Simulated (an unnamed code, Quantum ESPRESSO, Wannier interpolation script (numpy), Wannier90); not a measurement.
# Berry curvature and Hall response of FeNi, part 3 of 3

Wanted: a Wannier model of FeNi with spin–orbit coupling, checked against the run, and its Hall response.

Quantum ESPRESSO and Wannier90; PBEsol, plane waves, spinors with spin–orbit coupling; Wannier interpolation.

So far. Step 2 (Self-consistent run): The run ends ferromagnetic, in the typed pattern.

## (9) Sums over the zone

Level of this step: Wannier interpolation of PBEsol plane-wave DFT on spinors with spin-orbit coupling, PseudoDojo norm-conserving fully relativistic potentials; rigid bands, intrinsic parts; majority spin along the axis (Wannier interpolation script (numpy)).

Now the model is summed over the zone. Several meshes show the convergence; the finer ones use the symmetry of the state to skip equivalent points.

A script takes Wannier90's subspace and gauge as they are, with no iterations of its own, and reads the exact spin matrices. Pairs of states closer than 0.02 eV are damped in the spin and orbital sums (the key broadening serves the optics alone). Meshes are rounded to multiples of the Wannier mesh, and the results are averaged over the point group, which imposes its zeros and equalities. The key l_leaves_out drops the listed p shells from the orbital operator. Vectors are given as (σ_yz, σ_zx, σ_xy). The axis is that of the majority spin, which the programs print as a positive magnetization (up less down electrons); the magnetic moment of electrons points against their spin, so papers that count along it give the other sign.

berry.in

```
seed = w
model = wannier90
reduce_mesh = true
fermi_energy = 17.81628
temperature = 300
threads = 4
electrons = 18
moments = 0.000 -0.000 2.751  -0.000 0.000 0.706
meshes = 30 30 24  65 65 52  95 95 76
outer_window = 8.81 69.71
frozen_window = 8.81 20.82
l_leaves_out = 2 5  # p shells of the metals
broadening = 0.05
plane = -0.5 -0.5 -0.0  1 0 0  0 1 0
plane_points = 61
node_window = 0.2
node_mesh = 14
```

On the command line:

```bash
> python berry.py berry.in
```

Output:

```text
Wannier interpolation of Berry-phase quantities

 bands 74, functions 36, k-points 100 (5 5 4), neighbours 6
 states in the outer window: 64 to 73; frozen: 20 to 24
 subspace: Omega_I = 18.6287 A^2 [...]; least singular value of the projections 2.63e-01; [...]; share on the trial orbitals 0.9799
 total spread 23.5857 A^2
   n      centre (A)                     spread (A^2)
   1    0.4021    0.3978    0.0143     0.7822
   2   -0.4114    0.4204    0.0108     0.7875
   3    0.0054    0.0057   -0.5750     0.7797
   4   -0.0063    0.0054   -0.6035     0.7794
   5   -0.4060    0.3836    0.0064     0.7771
   6    0.4219    0.4048    0.0031     0.7856
[...]
sums are averaged over 16 operations of the point group (8 with time reversal)
 Fermi level of the model for 18 electrons at 300 K: 17.8729 eV (+57 meV from the typed one)
 model ready after 21 s

 anomalous Hall conductivity at the Fermi level (S/cm)
   mesh            T = 0: yz          zx          xy    |  T: yz          zx          xy       seconds   points summed
   30   30   24          0.0         0.0        29.6  |         0.0         0.0      -148.5      30.8     21600
   65   65   52          0.0         0.0      -182.6  |         0.0         0.0      -155.3      29.5     19600
   95   95   76          0.0         0.0       -55.6  |         0.0         0.0      -175.9      81.4     55000
 mesh 30 30 24: spin Hall z:xy x:yz y:zx     125.2     256.9     185.5; orbital    1626.1    1717.8    1492.9; Nernst   0.000   0.000  -0.452
 mesh 65 65 52: spin Hall z:xy x:yz y:zx     116.8     297.8     191.5; orbital    1619.6    1719.7    1494.1; Nernst   0.000   0.000  -0.365
 mesh 95 95 76: spin Hall z:xy x:yz y:zx     116.3     272.1     181.8; orbital    1623.2    1718.6    1496.6; Nernst   0.000   0.000  -0.456
 largest part removed by the averaging on the shifted mesh 30 30 24 (noise of model and mesh): ahc 25, shc 98, ohc 21

 at the Fermi level, T = 300 K: states below 18.000, density of states 1.332 /eV a cell
 anomalous Nernst conductivity yz zx xy (A/(m K)):     0.000     0.000    -0.456
 plasma energies xx yy zz (eV):    6.456    6.456    6.114
 spin moment of the model (muB):    0.000    0.000    3.346
 orbital moment about the atoms (muB):   0.0000   0.0000   0.1086
 spin Hall conductivity ((hbar/e) S/cm); rows current, columns field
   x         0.0        0.0        0.0
             0.0        0.0      272.1
             0.0     -181.8        0.0
   y         0.0        0.0     -272.1
             0.0        0.0        0.0
           181.8        0.0        0.0
   z         0.0      116.3        0.0
          -116.3        0.0        0.0
             0.0        0.0        0.0
 orbital (atom-centred) Hall conductivity ((hbar/e) S/cm); rows current, columns field
   x         0.0        0.0        0.0
             0.0        0.0     1718.6
             0.0    -1496.6        0.0
   y         0.0        0.0    -1718.6
             0.0        0.0        0.0
          1496.6        0.0        0.0
   z         0.0     1623.2        0.0
         -1623.2        0.0        0.0
             0.0        0.0        0.0
[...]
curvature map on 61 x 61 points: largest |Omega| x y z (A^2)      101.4      106.6       20.2

 touching points of neighbouring bands within 0.2 eV: 8 found (14 s; the search isn't exhaustive)
    k (fractional)              lower band  E-EF (eV)  Chern number
  -0.4961  -0.4955   0.2367       15      -0.190 line or unresolved
   0.1459  -0.4885  -0.0011       17       0.046 line or unresolved
  -0.1443   0.4947   0.0030       17       0.036 line or unresolved
   0.4958   0.4960  -0.2376       15      -0.197 line or unresolved
  -0.1899  -0.1911  -0.1708       18      -0.192 line or unresolved
  -0.1933  -0.1926   0.1664       18      -0.177 line or unresolved
  -0.1928   0.1930  -0.1665       18      -0.177 line or unresolved
  -0.1897   0.1892   0.1721       18      -0.199 line or unresolved

 done after 188 s
```

It took 3.2 min on 4 threads of Arm Neoverse N1, shared host; peak memory 0.48 GiB.

Counting electrons on the dense mesh moves the Fermi energy by +57 meV from the typed one; the mesh and smearing of the self-consistent run and the miss of the model all enter. All sums of the script use the moved value.

The model follows the run's bands within 1.5 eV of the Fermi energy to 19 meV r.m.s. and 178 meV at worst, inside the 50 and 400 meV that were set as limits.

On the meshes from coarse to fine the Hall conductivity along the spin axis at 300 K reads -148, -155 and -176 S/cm. The last step changes it by about 12 %, so the sum is not converged.

On the meshes from coarse to fine the spin Hall component z:xy at 300 K reads 125, 117 and 116 (hbar/e) S/cm. The last step changes it by under 1 %, so at the Fermi energy the sum has settled for this model.

T = 300 K, mesh [95, 95, 76]. Anomalous Hall conductivity, xy against shift of the Fermi energy, zero at the neutral filling:

shift of the Fermi energy (eV), anomalous Hall conductivity, xy (S/cm) and a bar from the least value:
```
    -1.50        -58 ########################
    -1.40        452 ############################
    -1.30        770 ##############################
    -1.20        299 ##########################
    -1.10      -1276 ##############
    -1.00      -3067 
    -0.90      -2762 ##
    -0.80      -2560 ####
    -0.65       -928 #################
    -0.55       -930 #################
    -0.45       -710 ##################
    -0.35       -516 ####################
    -0.25       -347 #####################
    -0.15       -268 ######################
    -0.05       -209 ######################
     0.00       -176 #######################
     0.05       -152 #######################
     0.15       -141 #######################
     0.25        -98 #######################
     0.35        -39 ########################
     0.45        125 #########################
     0.55        386 ###########################
     0.65        563 ############################
     0.80        444 ###########################
     0.90        -97 #######################
     1.00         23 ########################
     1.10        540 ############################
     1.20        375 ###########################
     1.30        -44 ########################
     1.40       -247 ######################
     1.50        136 #########################
```

T = 300 K, mesh [95, 95, 76]. The anomalous Nernst conductivity, xy by shift of the Fermi energy, zero at the neutral filling:

| shift of the Fermi energy (eV) | anomalous Nernst conductivity, xy (A/(m K)) |
| --- | --- |
| -1.50 | -1.62 |
| -1.40 | -5.10 |
| -1.30 | 2.62 |
| -1.20 | 5.36 |
| -1.10 | 16.4 |
| -1.00 | 4.37 |
| -0.90 | -2.46 |
| -0.80 | -7.53 |
| -0.65 | -1.68 |
| -0.55 | -0.73 |
| -0.45 | -1.89 |
| -0.35 | -1.10 |
| -0.25 | -1.08 |
| -0.15 | -0.415 |
| -0.05 | -0.428 |
| 0.00 | -0.456 |
| 0.05 | -0.182 |
| 0.15 | -0.185 |
| 0.25 | -0.36 |
| 0.35 | -0.693 |
| 0.45 | -1.93 |
| 0.55 | -1.55 |
| 0.65 | -1.04 |
| 0.80 | 2.52 |
| 0.90 | 2.92 |
| 1.00 | -3.80 |
| 1.10 | -0.891 |
| 1.20 | 2.28 |
| 1.30 | 2.80 |
| 1.40 | -1.42 |
| 1.50 | -1.42 |

Bands and moments of 0 K. Table of anomalous Nernst conductivity, xy by T:

| T (K) | anomalous Nernst conductivity, xy (A/(m K)) |
| --- | --- |
| 50 | 0.307 |
| 100 | -0.181 |
| 150 | -0.36 |
| 200 | -0.414 |
| 300 | -0.456 |
| 400 | -0.514 |
| 500 | -0.6 |

T = 300 K, mesh [95, 95, 76]. Spin Hall conductivity, z:xy against shift of the Fermi energy, zero at the neutral filling:

shift of the Fermi energy (eV), spin Hall conductivity, z:xy ((hbar/e) S/cm) and a bar from the least value:
```
    -1.50       -270 
    -1.40        -44 ######
    -1.35        124 ##########
    -1.25        260 ##############
    -1.20        367 ################
    -1.10        651 ########################
    -1.00        900 ##############################
    -0.95        820 ############################
    -0.85        668 ########################
    -0.75        651 ########################
    -0.70        590 ######################
    -0.60        346 ################
    -0.55        255 #############
    -0.45        241 #############
    -0.35        210 ############
    -0.30        178 ###########
    -0.20        147 ###########
    -0.10        130 ##########
    -0.05        123 ##########
     0.00        116 ##########
     0.05        108 ##########
     0.10        100 #########
     0.20         86 #########
     0.30         76 #########
     0.35         75 #########
     0.45        107 ##########
     0.55        227 #############
     0.60        293 ##############
     0.70        385 #################
     0.75        388 #################
     0.85        191 ############
     0.95        -13 #######
     1.00         67 #########
     1.10        305 ###############
     1.20        223 #############
     1.25        135 ##########
     1.35        -70 #####
     1.40        -73 #####
     1.50         71 #########
```

Sign(Ω) log10(1 + |Ω|/Å²), Ω along z of the filled states over k along [1.0, 0.0, 0.0] and k along [0.0, 1.0, 0.0].

Ten even steps from '_' (-0.14) to '@' (0.42), each cell a mean:
```
====--..::--======----..::----======::--======++::..__::====
==--::--++##++++++==@@==::----------++@@======++##==--::====
....++@@**==--------::..::::::::::::::::==--====++**@@++....
::--@@++------------::::::::::::::::::::----------==++@@--..
==****--------------::......::::::::::::------------==****==
==++++------------..................::::--------------++++==
==++==--====--::..________________......::------------======
--==%%--::::..............____............::::----::--%%==--
..--++::::::......................::........::::::::::==::..
------::::::::......::::......::::::....____....::::::::::::
--==--::::::::::::::::::........::::....______..::::::::::--
====--::::::::::::..::....____........________....::::::----
--==::::::............................______....::::....----
::--==........................::::............::::::..==--::
--==%%::::::....____........::::::........::::::::::::%%----
--------------::..__....................::------------------
--==--------------..................::::::------------------
==**==--------------..............::::::--------------++++==
::::##==------------::........::::::::::------------++%%::::
....==@@**--::::----::........::::::..----------==**@@==....
====..--++**++======%%==::::::::::::++@@----==++##==::..====
++==--..::--====------..::::--------::--==----==::..__::==++
```
Columns: k along [1.0, 0.0, 0.0] from -0.5 to 0.5; rows upwards: k along [0.0, 1.0, 0.0] from -0.5 to 0.5.

Touching points found near the Fermi energy:

| k1 | k2 | k3 | lower band of the model | E - EF (eV) | Chern number (0: line or unresolved) |
| --- | --- | --- | --- | --- | --- |
| -0.4961 | -0.4955 | 0.2367 | 15 | -0.19 | 0 |
| 0.1459 | -0.4885 | -0.0011 | 17 | 0.046 | 0 |
| -0.1443 | 0.4947 | 0.003 | 17 | 0.036 | 0 |
| 0.4958 | 0.496 | -0.2376 | 15 | -0.197 | 0 |
| -0.1899 | -0.1911 | -0.1708 | 18 | -0.192 | 0 |
| -0.1933 | -0.1926 | 0.1664 | 18 | -0.177 | 0 |
| -0.1928 | 0.193 | -0.1665 | 18 | -0.177 | 0 |
| -0.1897 | 0.1892 | 0.1721 | 18 | -0.199 | 0 |

Lorentzian half width 0.05 eV; sound only where both levels lie in the frozen window. The interband conductivity by photon energy:

| photon energy (eV) | Re xx = Re yy (S/cm) | Re zz (S/cm) | Re xy (S/cm) | Im xy (S/cm) |
| --- | --- | --- | --- | --- |
| 0.000 | 1467 | 3507 | -172 | 0 |
| 0.500 | 975 | 826 | -150 | -2 |
| 1.000 | 5304 | 3867 | -176 | 16 |
| 1.500 | 7494 | 6343 | -130 | -249 |
| 2.000 | 6105 | 6428 | -10 | -118 |
| 2.500 | 5709 | 8540 | -26 | -165 |
| 3.000 | 5857 | 5455 | -20 | -117 |
| 3.500 | 5366 | 4190 | 15 | -117 |
| 4.000 | 4377 | 3715 | 84 | -104 |
| 4.500 | 3068 | 3473 | 66 | -59 |
| 5.000 | 4102 | 4111 | 73 | -71 |
| 5.500 | 3182 | 3298 | 78 | -44 |
| 6.000 | 3796 | 3323 | 96 | 9 |

## (10) Spin Hall conductivity by postw90

postw90 gives one component by its own formula, as a check of size and sign.

w.win

```
(the same file with)
berry = true
berry_task = shc
shc_method = qiao
berry_kmesh = 25 25 20
shc_alpha = 1
shc_beta = 2
shc_gamma = 3
kubo_adpt_smr = false
kubo_smr_fixed_en_width = 0.02
fermi_energy_min = 16.8163
fermi_energy_max = 18.8163
fermi_energy_step = 0.1
```

On the command line:

```bash
> OMP_NUM_THREADS=1 mpirun -n 4 postw90.x w > shc.out
```

Output:

```text
[excerpt: banners, tables of k-points and intermediate centres left out]
                                    SYSTEM
                                    ------
                              Lattice Vectors (Ang)
                    a_1     2.533000   0.000000   0.000000
                    a_2     0.000000   2.533000   0.000000
                    a_3     0.000000   0.000000   3.582000
                   Unit Cell Volume:      22.98243  (Ang^3)
                        Reciprocal-Space Vectors (Ang^-1)
                    b_1     2.480531   0.000000   0.000000
                    b_2     0.000000   2.480531   0.000000
                    b_3     0.000000   0.000000   1.754100
 *----------------------------------------------------------------------------*
 |   Site       Fractional Coordinate          Cartesian Coordinate (Ang)     |
 +----------------------------------------------------------------------------+
 | fe   1   0.00000   0.00000   0.00000   |    0.00000   0.00000   0.00000    |
 | ni   1   0.50000   0.50000   0.50000   |    1.26650   1.26650   1.79100    |
 *----------------------------------------------------------------------------*
 *-------------------------------- POSTW90 -----------------------------------*
 |  Number of Wannier Functions               :                36             |
 |  Number of electrons per state             :                 1             |
 |  Scissor shift applied to conduction bands :             0.000             |
 |  Number of valence bands                   :       not defined             |
 |  Fermi energy     :      21 steps from   16.816 to   18.816 eV             |
 |  Output verbosity (1=low, 5=high)          :                 1             |
 |  Timing Level (1=low, 5=high)              :                 1             |
[... cut ...]
 +----------------------------------------------------------------------------+
 | Completeness relation is fully satisfied [Eq. (B1), PRB 56, 12847 (1997)]  |
 +----------------------------------------------------------------------------+
 |                  b_k Vectors (Ang^-1) and Weights (Ang^2)                  |
 |                  ----------------------------------------                  |
 |            No.         b_k(x)      b_k(y)      b_k(z)        w_b           |
 |            ---        --------------------------------     --------        |
 +----------------------------------------------------------------------------+
 |                           b_k Directions (Ang^-1)                          |
 |                           -----------------------                          |
 |            No.           x           y           z                         |
 |            ---        --------------------------------                     |
 +----------------------------------------------------------------------------+
 Reading restart information from file w.chk :
 written on   at 19:22:42 ... done
 Reading overlaps from w.mmn in get_AA_R
 Reading spin matrices from w.spn in get_SS_R : Created
 Reading spin matrices from w.spn in get_SHC_R : Created
 Reading overlaps from w.mmn in get_SHC_R
 Properties calculated in module  b e r r y
   * Spin Hall Conductivity
     Qiao's SHC (Phys.Rev.B 98.214402)
     Fermi energy scan
 Calculation started
 Interpolation grid: 25 25 20
 Using fixed smearing
       fixed smearing width    0.020 eV
 Output data files related to Spin Hall conductivity:
   * w-shc-fermiscan.dat
 All done: postw90 exiting
```

The job ended (4 MPI ranks).

T = 0 K, mesh [25, 25, 20]. Spin Hall conductivity, z:xy against shift of the Fermi energy, zero at the Fermi energy typed for the model:

| shift of the Fermi energy (eV) | spin Hall conductivity, z:xy ((hbar/e) S/cm) |
| --- | --- |
| -1.000 | 1064 |
| -0.900 | 767 |
| -0.800 | -176 |
| -0.700 | 418 |
| -0.600 | 607 |
| -0.500 | 55 |
| -0.400 | 245 |
| -0.300 | 152 |
| -0.200 | 105 |
| -0.100 | 157 |
| 0.000 | 68.4 |
| 0.100 | 51.7 |
| 0.200 | 87.8 |
| 0.300 | 73.2 |
| 0.400 | 73.6 |
| 0.500 | 103 |
| 0.600 | 137 |
| 0.700 | 233 |
| 0.800 | 305 |
| 0.900 | 202 |
| 1.000 | 75.5 |

The scan is centred on the Fermi energy typed for the model. At zero temperature and on this coarse mesh it is a rough check: at zero shift it gives 68.4, and the dense sum at 300 K gave 116 for this component, at a Fermi energy moved by +57 meV.

## (11) Results

```json
{"state": "ferromagnetic", "anomalous Hall conductivity at 300 K (yz, zx, xy)": "0, 0, -176 S/cm", "anomalous Nernst conductivity at 300 K (yz, zx, xy)": "0, 0, -0.46 A/(m K)", "spin Hall conductivity z:xy (spin:current,field) at 300 K": "116 (hbar/e) S/cm", "Wannier functions": "36, miss along the path 19 meV r.m.s. near the Fermi energy"}
```

**Reading.** At 300 K the intrinsic Hall conductivity along the spin axis is -176 S/cm (in doubt, see below). The spin Hall conductivity z:xy is 116 (hbar/e) S/cm (in doubt, see below). In doubt: the Hall value (not converged in the mesh) and the spin Hall value (on the coarsest mesh the averaging over the point group removed a part that isn't small against it). A shift of the Fermi energy by ±0.1 eV moves the largest component between -239 and -148 S/cm. The curvature on the map reaches about 20 Å². In the results only the spin Hall component with the spin along the moments is given; where spin–orbit splittings are small, it also hangs on the damping of close pairs (0.02 eV here). Only the intrinsic part is computed; wherever there are carriers, scattering adds side-jump and skew parts of either sign. The typed magnetic state was kept; it was not shown to be the lowest, and a real sample may order otherwise.

[Logs and program files are shortened in this print: banners, set-up blocks, solver, clock and traceback lines can be left out without a mark of their own.]

[Logs are printed without paths, hosts, clocks, repeated set-up lines and the standing remarks that a program may print on its own settings, such as how far it seeks lower states.]

[Hosts, paths, dates, database ids (printed as entryN), source tags and the programs' standing remarks are cut or masked in the printed files.]

[Where a cell is said to come from a database of computed structures, the database is the Materials Project.]

[Lattice constants of own cells that a recipe calls measured were typed without a cited source.]

[This study's Quantum ESPRESSO runs used version 7.5.]
